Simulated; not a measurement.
# Charge state −1 of Ru_Al in AlN (P6_3mc), part 2 of 2

Aim: the structure, spin and electronic states of Ru_Al in AlN (P6_3mc) with charge −1. The model is a cell of 72 host atoms with 1 Al taken out and 1 Ru put in.

Plane-wave PAW DFT, r2SCAN; relaxation and single points of a defect supercell at fixed charge in a uniform background.

So far: Starting point; Relaxing the atoms, r2SCAN.

**2. Relaxing the atoms, r2SCAN (continued)**

Level of this step: plane-wave PAW DFT, r2SCAN; relaxation of all atoms of a defect supercell at fixed charge in a uniform background; PAW set soft_1.

The steps of the relaxation:

| step | energy less that of the first step (eV) | largest force component (eV/Å) |
| --- | --- | --- |
| 1 | 0.0000 | 4.7849 |
| 2 | -2.9388 | 1.8035 |
| 3 | -3.8091 | 0.4561 |
| 4 | -3.8282 | 0.2324 |
| 5 | -3.8489 | 0.1197 |
| 6 | -3.8506 | 0.0825 |
| 7 | -3.8524 | 0.0166 |
| 8 | -3.8524 | 0.0166 |

The atoms that moved most (Å, from the sites as typed, ahead of the random displacement, the mean shift of all atoms taken out):

| atom | dx | dy | dz | length |
| --- | --- | --- | --- | --- |
| N40 | 0.028 | -0.015 | 0.311 | 0.313 |
| N11 | -0.176 | -0.085 | -0.108 | 0.223 |
| N43 | -0.014 | 0.193 | -0.106 | 0.221 |
| N35 | 0.141 | -0.082 | -0.066 | 0.176 |
| Ru34 | -0.042 | 0.023 | 0.107 | 0.117 |
| Al37 | 0.035 | -0.020 | 0.052 | 0.066 |
| N39 | 0.033 | -0.019 | 0.041 | 0.056 |
| Al38 | 0.004 | -0.002 | -0.048 | 0.048 |

The largest force component ends at 0.0166 eV/Å, within the tolerance of 0.02 eV/Å. The energy fell by 3.85 eV, counted from the randomly displaced start.

Neighbours of Ru34 at the end:

| atom | distance (Å) |
| --- | --- |
| N40 | 2.106 |
| N11 | 2.121 |
| N43 | 2.122 |
| N35 | 2.145 |
| Al13 | 2.995 |
| Al45 | 2.998 |
| Al10 | 3.072 |
| Al42 | 3.074 |
| Al37 | 3.077 |
| Al2 | 3.104 |
| Al66 | 3.107 |

**3. Single point on the relaxed structure**

The relaxed structure is kept and the sampling changed to a 2×2×2 shifted mesh. This run also reports how far each state near the gap is spread, and the spin density at the nuclei.

The sampling is now a 2×2×2 shifted mesh.

The input, qm1_M4.point/input.yaml:

```yaml
crystal:
  checkpoint: "../qm1_M4.relax.run"
  host: checkpoint
total_charge: -1
basis:
  ecutwfc: 500
  xc_grid: 2
hamiltonian:
  xc: r2scan
  pseudopotentials: { kind: paw, paw: { folder: soft_1 } }
kpoints:
  mp_grid: { grid: [2, 2, 2], shift: [0.5, 0.5, 0.5] }
magnetization:
  spin_polarized: true
  initial_magnetization: 4
  spin_locking: { lock_magnetization: hard }
scf:
  occupations: { method: fermi_dirac, width: 0.01 }
  max_iter: 80
output:
  forces: true
  eigenvalues: true
  charged_corrections:
    epsilon: [4.49, 4.49, 4.72]
    static_epsilon: [8.15, 8.15, 9.65]
    defect_position: [0.444444, 0.555556, 0.499602]
  eigenstates: { localisation: true }
  populations: true
  efg: {}
  band_densities: [{ bands: [v1, v1] }, { bands: [c1, c1] }]
  write_density: true
  write_potential: true
  volumetric_format: npy
checkpoint:
  read: "../qm1_M4.relax.run"
  write: "../qm1_M4.point.run"
  compress: false
  write_wavefunctions: false
  write_every: 100000
```

Launch:

```sh
dft run input.yaml --threads 4 --pin off --max-ram 15073MiB --backend cpu --events-out ev --progress --plain --runs-dir out
```

Numbers of over 12 decimals in the logs are rounded to 6 here.

Output:

```text
[...]
crystal.checkpoint: the structure is that of <dir>, a `relax` run, at its step 8: its result, under r2scan at a charge of -1 e; 72 atoms read, 1 with a starting moment; crystal.structure_sha256 for this input is
Ru: output.efg is read without spin–orbit coupling, which moves field gradients at and beside such atoms by some per cent and up to a factor of two; PAW files take it under magnetization.noncollinear and magnetization.spin_orbit
[...]
Crystal: 72 atoms, lattice volume = 748.907 Å³
Basis set: ecut = 500 eV, 18913 PW (Γ), exchange–correlation on 144×144×150 points (8 copies of the dense FFT grid, shifted against one another)
Bands: 225, of which v1, the nominal top of the filled ones, is band 151 counted from 1 (150 counted from 0)
Symmetry: 1 space group operations
[...]
k-points: 4 of 8 (time reversal used)
[...]
Stability of the state it starts from, as read at its close in the collinear treatment: not read, because the mixer in use, unlike msr1, does not test its closes by its own steps (another_mixer); its run was given moments
Starting moments: Σ|m| = 4 μB on 1 of 72 sites; this step starts from the density that it was given
[...]
SCF iter  12: F=-38758.854319 eV  HF=-38758.854319 eV  |F-HF|=1.51e-9  |Δ(HF+E_count)|=   1.04e-7  Δρ=1.57e-6 (↑6.98e-7 ↓1.57e-6)  dr2=1.28e-8  dr2_τ=4.47e-10  dr2_m=3.74e-9  M=4.000 μB ∫|m|=4.043 μB  ethr=2.51e-11  ⟨swp⟩=9.1  Hψ=9635  notcnv=0
SCF 1 converged in 12 iterations: F = -38758.854319 eV  dr2 = 1.28e-8
[...]
this state was not tested for a lower state beside it, because the mixer in use, unlike msr1, does not test its closes by its own steps (another_mixer; see scf.mixing.algorithm and scf.lower_state_search)
SCF converged after 12 iterations
Magnetization: 4.0000 μB (153.0000 up, 149.0000 down)
Absolute magnetization: 4.0443 μB (∫|ρ↑−ρ↓|, with the PAW one-centre terms)
[...]
Per-site moments (μB) at R_I (Å): [(0.000108326, 0.775824), (0.00382859, 0.759204), (0.00294321, 0.776997), [... 69 left out ...]
Free energy (F): -38758.854319 eV
[...]
Internal energy: -38758.854319 eV  (E = F + TS)
E sigma→0 (E₀):  -38758.854319 eV
Fermi energy:    9.965941 (↑ 10.965080, ↓ 9.965941) eV
[...]
--- Forces (eV/Å), atoms counted from 1 ---
  atom   1  Al     0.02641084    -0.01881573    -0.02650480
  atom   2  Al     0.00305397     0.00776256    -0.00136138
  [... 8 atoms left out ...]
  atom  11  N      0.00914486    -0.02661103     0.00748309
  [... 21 atoms left out ...]
  atom  33  Al     0.02970458    -0.01683629    -0.01787988
  atom  34  Ru    -0.00775915     0.00075430    -0.02298540
  atom  35  N      0.06031916    -0.02857069     0.01280645
  [... 4 atoms left out ...]
  atom  40  N     -0.04141261     0.02338529     0.04297246
  atom  41  Al     0.02975190    -0.00137052    -0.03268784
  [... 1 atom left out ...]
  atom  43  N      0.03406717     0.01426357     0.00372127
  [... 1 atom left out ...]
  atom  45  Al     0.02408968    -0.00882837    -0.01114999
  [... 12 atoms left out ...]
  atom  58  Al    -0.03669502     0.01032845    -0.02877412
  [... 7 atoms left out ...]
  atom  66  Al    -0.01338406    -0.01265692     0.00212201
  [... 6 atoms left out ...]
  max |Σ_I F_I| component: 3.12e-2 eV/Å
--- PAW observables at the nuclei: V_zz in 10²¹ V/m², potentials from the cell's mean, atoms counted from 1 ---
  [... 20 lines on atoms farther from the defect left out ...]
  atom  11  N  V_zz =    +1.116737   η = 0.9209   by run symmetry: allowed
            electrostatic potential = -517.315920 V   contact ρ = 1411.375653 e/Å³   contact ρ_s (e/Å³): all electrons +0.419402, valence +0.596949
  [... 42 lines on atoms farther from the defect left out ...]
  atom  33  Al V_zz =    -0.843363   η = 0.3358   by run symmetry: allowed
[...]
atom  34  Ru V_zz =   +21.100866   η = 0.0552   by run symmetry: allowed
[...]
atom  35  N  V_zz =    -1.309213   η = 0.8891   by run symmetry: allowed
[...]
atom  40  N  V_zz =    +1.152867   η = 0.9247   by run symmetry: allowed
[...]
atom  41  Al V_zz =    -0.891498   η = 0.4874   by run symmetry: allowed
[...]
atom  43  N  V_zz =    +1.115751   η = 0.9315   by run symmetry: allowed
[...]
atom  45  Al V_zz =    -1.230813   η = 0.6391   by run symmetry: allowed
[...]
atom  58  Al V_zz =    -1.219711   η = 0.8362   by run symmetry: allowed
[...]
atom  66  Al V_zz =    -1.085350   η = 0.8646   by run symmetry: allowed
[...]
F Makov-Payne    = n/a  (the rows are of the electrons' constant alone; dft place-levels tells what screens the charge)
[...]
--- Band table (eV; the first three rows and the last of 8) ---
[...]
[... further k-points left out ...]
--- Löwdin populations: 72 sites ---
  site symbol       q [e]    m [muB]
     0     Al      1.8717     0.0006
     1     Al      1.8932     0.0197
  [... 8 atoms left out ...]
    10      N      6.0505     0.1909
  [... 21 atoms left out ...]
    32     Al      1.8812     0.0084
    33     Ru     15.0656     2.8391
    34      N      6.0546     0.1894
  [... 4 atoms left out ...]
    39      N      6.0445     0.1624
    40     Al      1.8838     0.0060
  [... 1 atom left out ...]
    42      N      6.0506     0.1911
  [... 1 atom left out ...]
    44     Al      1.8922     0.0096
  [... 12 atoms left out ...]
    57     Al      1.8941     0.0147
  [... 7 atoms left out ...]
    65     Al      1.8930     0.0196
  [... 6 atoms left out ...]
  spilling = 0.008488 (of n_electrons = 302.000000)
--- Band densities, each state counted as filled ---
  window                                       electrons  max residual (eV)  cut levels
  bands: [v1, v1]                    1.000000 + 1.000000             1.1e-4           0
  bands: [c1, c1]                    1.000000 + 1.000000             1.1e-4           0
```

It took 4.7 min on 4 threads of Arm Neoverse V1, shared host; peak memory 4.7 GiB.

In the SCF lines HF is the Harris–Foulkes energy and dr2 the Hartree energy of the density residual, in eV; the loop may stop once dr2 is under the threshold and the program's other checks hold. Hψ counts applications of the Hamiltonian.

Under r2SCAN at a 2×2×2 shifted mesh the largest force component on this structure is 0.06 eV/Å.

From eigenstates.tsv, first k-point; energies on the run's zero. The participation number counts the atoms that a state is spread over, of 72; bands count from 0.

| spin | band | energy (eV) | occupation | participation | largest share on | share |
| --- | --- | --- | --- | --- | --- | --- |
| down | 143 | 6.700 | 1.00 | 36.9 | N19 | 0.06 |
| down | 144 | 6.771 | 1.00 | 37.3 | N59 | 0.05 |
| down | 145 | 6.801 | 1.00 | 33.2 | N27 | 0.08 |
| down | 146 | 6.847 | 1.00 | 36.5 | N11 | 0.06 |
| down | 147 | 6.955 | 1.00 | 29.3 | N36 | 0.09 |
| down | 148 | 9.620 | 1.00 | 1.9 | Ru34 | 0.71 |
| down | 149 | 10.357 | 0.00 | 1.9 | Ru34 | 0.73 |
| down | 150 | 11.030 | 0.00 | 3.2 | Ru34 | 0.55 |
| down | 151 | 11.197 | 0.00 | 3.1 | Ru34 | 0.56 |
| down | 152 | 11.587 | 0.00 | 3.0 | Ru34 | 0.57 |
| down | 153 | 13.160 | 0.00 | 64.8 | Al61 | 0.03 |
| up | 147 | 6.862 | 1.00 | 44.3 | N36 | 0.05 |
| up | 148 | 7.801 | 1.00 | 3.2 | Ru34 | 0.54 |
| up | 149 | 8.563 | 1.00 | 2.2 | Ru34 | 0.67 |
| up | 150 | 9.088 | 1.00 | 3.8 | Ru34 | 0.48 |
| up | 151 | 9.223 | 1.00 | 4.1 | Ru34 | 0.45 |
| up | 152 | 9.324 | 1.00 | 3.9 | Ru34 | 0.47 |
| up | 153 | 13.108 | 0.00 | 61.1 | Ru34 | 0.04 |
| up | 154 | 13.162 | 0.00 | 64.4 | Ru34 | 0.03 |
| up | 155 | 13.200 | 0.00 | 63.9 | Al70 | 0.03 |
| up | 156 | 13.394 | 0.00 | 61.5 | Al22 | 0.03 |
| up | 157 | 13.471 | 0.00 | 62.8 | Al54 | 0.03 |

Under r2SCAN at the first k-point of a 2×2×2 shifted mesh, the highest filled state is spin down, spread over 2 of 72 atoms, and the lowest empty one, 0.74 eV above it, is spin down, spread over 2 of 72 atoms.

Löwdin populations of the atoms near the centre, and their excess over far atoms of the same element, which can also hold differences between inequivalent host sites (the log counts sites from 0):

| atom | distance from the centre (Å) | electrons | excess |
| --- | --- | --- | --- |
| Ru34 | 0.12 | 15.066 | - |
| N35 | 2.06 | 6.055 | -0.023 |
| N43 | 2.10 | 6.051 | -0.027 |
| N11 | 2.11 | 6.051 | -0.027 |
| N40 | 2.22 | 6.044 | -0.033 |
| Al33 | 3.08 | 1.881 | 0.011 |
| Al58 | 3.10 | 1.894 | 0.024 |
| Al66 | 3.10 | 1.893 | 0.023 |

The largest moments in the atoms' spheres: Ru34 2.09, N43 0.12, N11 0.12, N35 0.12, N40 0.10, N36 0.01 μB.

Contact couplings A = (2/3) μ0 ge μB gN μN ρs / (2S h), for each element's most abundant magnetic isotope:

| atom | isotope | distance from the centre (Å) | contact spin density (e/Å³) | A (MHz) |
| --- | --- | --- | --- | --- |
| Ru34 | 101Ru | 0.12 | -7.47 | 63.7 |
| N35 | 14N | 2.06 | 0.495 | 5.9 |
| Al33 | 27Al | 3.08 | 0.125 | 5.4 |
| Al66 | 27Al | 3.10 | 0.124 | 5.3 |
| Al2 | 27Al | 3.11 | 0.123 | 5.3 |
| N43 | 14N | 2.10 | 0.423 | 5.1 |
| N11 | 14N | 2.11 | 0.419 | 5.0 |
| Al37 | 27Al | 3.14 | 0.0951 | 4.1 |
| N40 | 14N | 2.22 | 0.318 | 3.8 |
| Al45 | 27Al | 3.10 | 0.0628 | 2.7 |

Spin density in the ac plane at fractional y = 0.556, through the centre, with atoms of Al and N and Ru within 0.45 Å of it.

Ten even steps from '0' (0.0 e/Å³) to '9' (1.4 e/Å³), each cell a mean:
```
00000000000000000000000000
00000000000000000000000000
00000000000000000000000000
00000000000000000000000000
00000000000000000000000000
00000000000000000000000000
00000000000000000000000000
00000000000000000000000000
00000000000000000000000000
00000000001321000000000000
00000000014884100000000000
00000000026984100000000000
00000000027762000000000000
00000000002331000000000000
00000000000000000000000000
00000000000000000000000000
00000000000000000000000000
00000000000000000000000000
00000000000000000000000000
00000000000000000000000000
00000000000000000000000000
00000000000000000000000000
00000000000000000000000000
00000000000000000000000000
```
Columns run along a (9.3 Å), rows up along c (10.0 Å). Atoms in or near the plane, at fractional coordinates: Al at (0.11, 0.50), N at (0.11, 0.19), Al at (0.11, 0.00), N at (0.11, 0.69), Ru at (0.44, 0.51), N at (0.44, 0.19), Al at (0.44, 0.00), N at (0.45, 0.72), Al at (0.78, 0.50), N at (0.78, 0.19), Al at (0.78, 0.00), N at (0.78, 0.69).

Electrostatic potential energy in the ac plane at fractional y = 0.556, through the centre, with atoms of Al and N and Ru within 0.45 Å of it. With pseudopotentials it is smooth inside the atoms' cores, unlike the true potential.

Ten even steps from '_' (-42 eV) to '@' (11 eV), each cell a mean:
```
%%##%%@@####@@@@@@####@@@@##%%@@@@%%##%%@@%%##%%@@@@
@@##****##%%@@@@@@%%******##@@@@@@@@%%******%%@@@@@@
@@@@%%%%@@@@@@@@@@@@@@%%%%@@@@@@@@@@@@@@%%@@@@@@@@@@
@@@@@@@@@@@@@@@@@@@@@@@@@@@@@@@@@@@@@@@@@@@@@@@@@@@@
@@@@@@@@@@@@%%%%%%@@@@%%%%@@@@%%%%%%@@@@@@@@@@%%%%%%
%%@@####%%@@%%##%%%%**::--##%%####%%@@%%##%%@@%%####
%%**::..==%%%%%%%%%%--____++%%%%%%%%##--__--##%%##%%
@@++..__--%%@@@@@@@@**----##@@@@@@@@##::__::##@@@@@@
@@%%++==##@@@@@@@@@@@@%%%%@@@@@@@@@@@@**==**@@@@@@@@
@@%%####%%@@@@@@@@%%**====##@@@@@@@@@@%%##%%@@@@@@@@
%%**####**%%@@@@@@++______::%%@@@@@@##########@@@@@@
####@@@@%%##@@@@%%--________##@@@@%%**@@@@@@**%%@@@@
%%##%%@@####@@@@@@++______--%%@@@@%%##%%@@%%##%%@@@@
@@##****##%%@@@@@@%%**==++##@@@@@@@@%%##****%%@@@@@@
@@@@%%%%@@@@@@@@@@@@@@@@@@@@@@@@@@@@@@@@%%@@@@@@@@@@
@@@@@@@@@@@@@@@@@@@@@@@@@@@@@@@@@@@@@@@@@@@@@@@@@@@@
@@@@@@@@@@@@%%%%%%@@@@@@@@@@@@%%%%@@@@@@@@@@@@%%%%%%
%%@@####%%@@%%##%%@@@@##%%@@%%####%%@@%%##%%@@%%####
%%**::..++%%%%##%%%%++..::**%%%%##%%%%--..--##%%##%%
@@++____--@@@@@@@@%%--____++@@@@@@@@##::__..##@@@@@@
@@%%++==##@@@@@@@@@@##==++%%@@@@@@@@@@**==**@@@@@@@@
@@%%####%%@@@@@@@@@@%%##%%%%@@@@@@@@@@%%##%%@@@@@@@@
%%**####**%%@@@@@@%%**######%%@@@@@@####%%####@@@@@@
####@@@@%%##@@@@@@####@@@@####@@@@%%**@@@@@@**%%@@@@
```
Columns run along a (9.3 Å; values clipped at the 3rd and 97th percentile), rows up along c (10.0 Å). Atoms in or near the plane, at fractional coordinates: Al at (0.11, 0.50), N at (0.11, 0.19), Al at (0.11, 0.00), N at (0.11, 0.69), Ru at (0.44, 0.51), N at (0.44, 0.19), Al at (0.44, 0.00), N at (0.45, 0.72), Al at (0.78, 0.50), N at (0.78, 0.19), Al at (0.78, 0.00), N at (0.78, 0.69).

Valence density in the ac plane at fractional y = 0.556, through the centre, with atoms of Al and N and Ru within 0.45 Å of it. It is the smooth field of the valence electrons, not physical close to the nuclei.

Ten steps, logarithmic in the rise over the least value, from '0' (0 e/Å³) to '9' (11 e/Å³), each cell a mean:
```
21001233321001233320002333
21101233321001233221012333
11001122211111122210011222
10000111111111111100001111
11222111123443211112221111
23554311235665311234543211
35776421246776321246764311
35776421135665311256775211
24665310123443200235653201
12333100135653200123432100
11111111258986311111111111
21000122369997422210001222
21001222357986322220002333
21111232234553223221012333
11001222111211122211011222
10000111100000111110001111
11221111111221111112221111
23454211124443211234543211
35676421246765311246764311
36776421246775311256775211
24665310135664210235653211
13443100023432100123432100
11111111111111111111111111
21000222210001222210001222
```
Columns run along a (9.3 Å), rows up along c (10.0 Å). Atoms in or near the plane, at fractional coordinates: Al at (0.11, 0.50), N at (0.11, 0.19), Al at (0.11, 0.00), N at (0.11, 0.69), Ru at (0.44, 0.51), N at (0.44, 0.19), Al at (0.44, 0.00), N at (0.45, 0.72), Al at (0.78, 0.50), N at (0.78, 0.19), Al at (0.78, 0.00), N at (0.78, 0.69).

From the caveats of place-levels on the r2SCAN run of this state at a 2×2×2 shifted mesh, each cut to its opening words:

- charge −1 (4 μB): flagged: stability check not made

**4. Results**

| Property | Result |
| --- | --- |
| charge | −1 |
| total moment | 4.00 μB, locked in the input |
| energy gained in the first finished relaxation of this state as set up | 3.85 eV, from the randomly displaced start |
| largest displacement from the ideal sites | 0.31 Å |
| neighbours of Ru34 | N 2.11, N 2.12, N 2.12, N 2.15, Al 2.99, Al 3.00 Å |
| correction by place-levels, image charge and alignment (r2SCAN) | -0.02 eV |
| move of Ru34 off its site | 0.12 Å |
| highest filled state at the first k-point | spin down, spread over 2 of 72 atoms |
| lowest empty state at the first k-point | 0.74 eV above it, spin down, spread over 2 of 72 atoms |
| largest moment in an atom's sphere | 2.09 μB on Ru34 |
| largest contact hyperfine coupling | 64 MHz (101Ru, Ru34) |

At charge −1 the cell relaxes by 3.85 eV from its start (a figure that depends in part on that start) in its first finished relaxation; after the last one (r2SCAN) atoms stand up to 0.31 Å from the ideal sites; at the first k-point the highest filled state is spread over 2 of 72 atoms and the lowest empty one lies 0.74 eV above it. place-levels (r2SCAN) holds charge −1 at 4 μB (lowest), 2 μB (0.01 eV over the lowest) and 0 μB (0.59 eV over the lowest), and puts (0/−1) at 3.13 eV above the valence top, with a gap of 4.88 eV. The energy fell by 3.852 eV from the randomly displaced start; against the sites as typed, N40 ends farthest off, by 0.31 Å, once the mean shift is taken out. Against a neutral run at the same places, place-levels reads the difference in charge as narrow (1.38 Å where it is widest against the cell, wide from 1.40 Å); the carrier so read can be that of either run. Limits: r2SCAN makes the gap too small and tends to spread out bound carriers; spin–orbit coupling, which can matter with heavy atoms, is left out.

[Logs are printed without paths, hosts, clocks, repeated set-up lines and the standing remarks that a program may print on its own settings, such as how far it seeks lower states.]

[Hosts, paths, dates, database ids (printed as entryN), source tags and the programs' standing remarks are cut or masked in the printed files.]

[A defect's name tells the site on which it was built; relaxed atoms can leave that site.]

[For some hosts the program warned that the k-mesh of the response run may be too coarse for force constants and the static dielectric constant; such warnings are not shown here.]
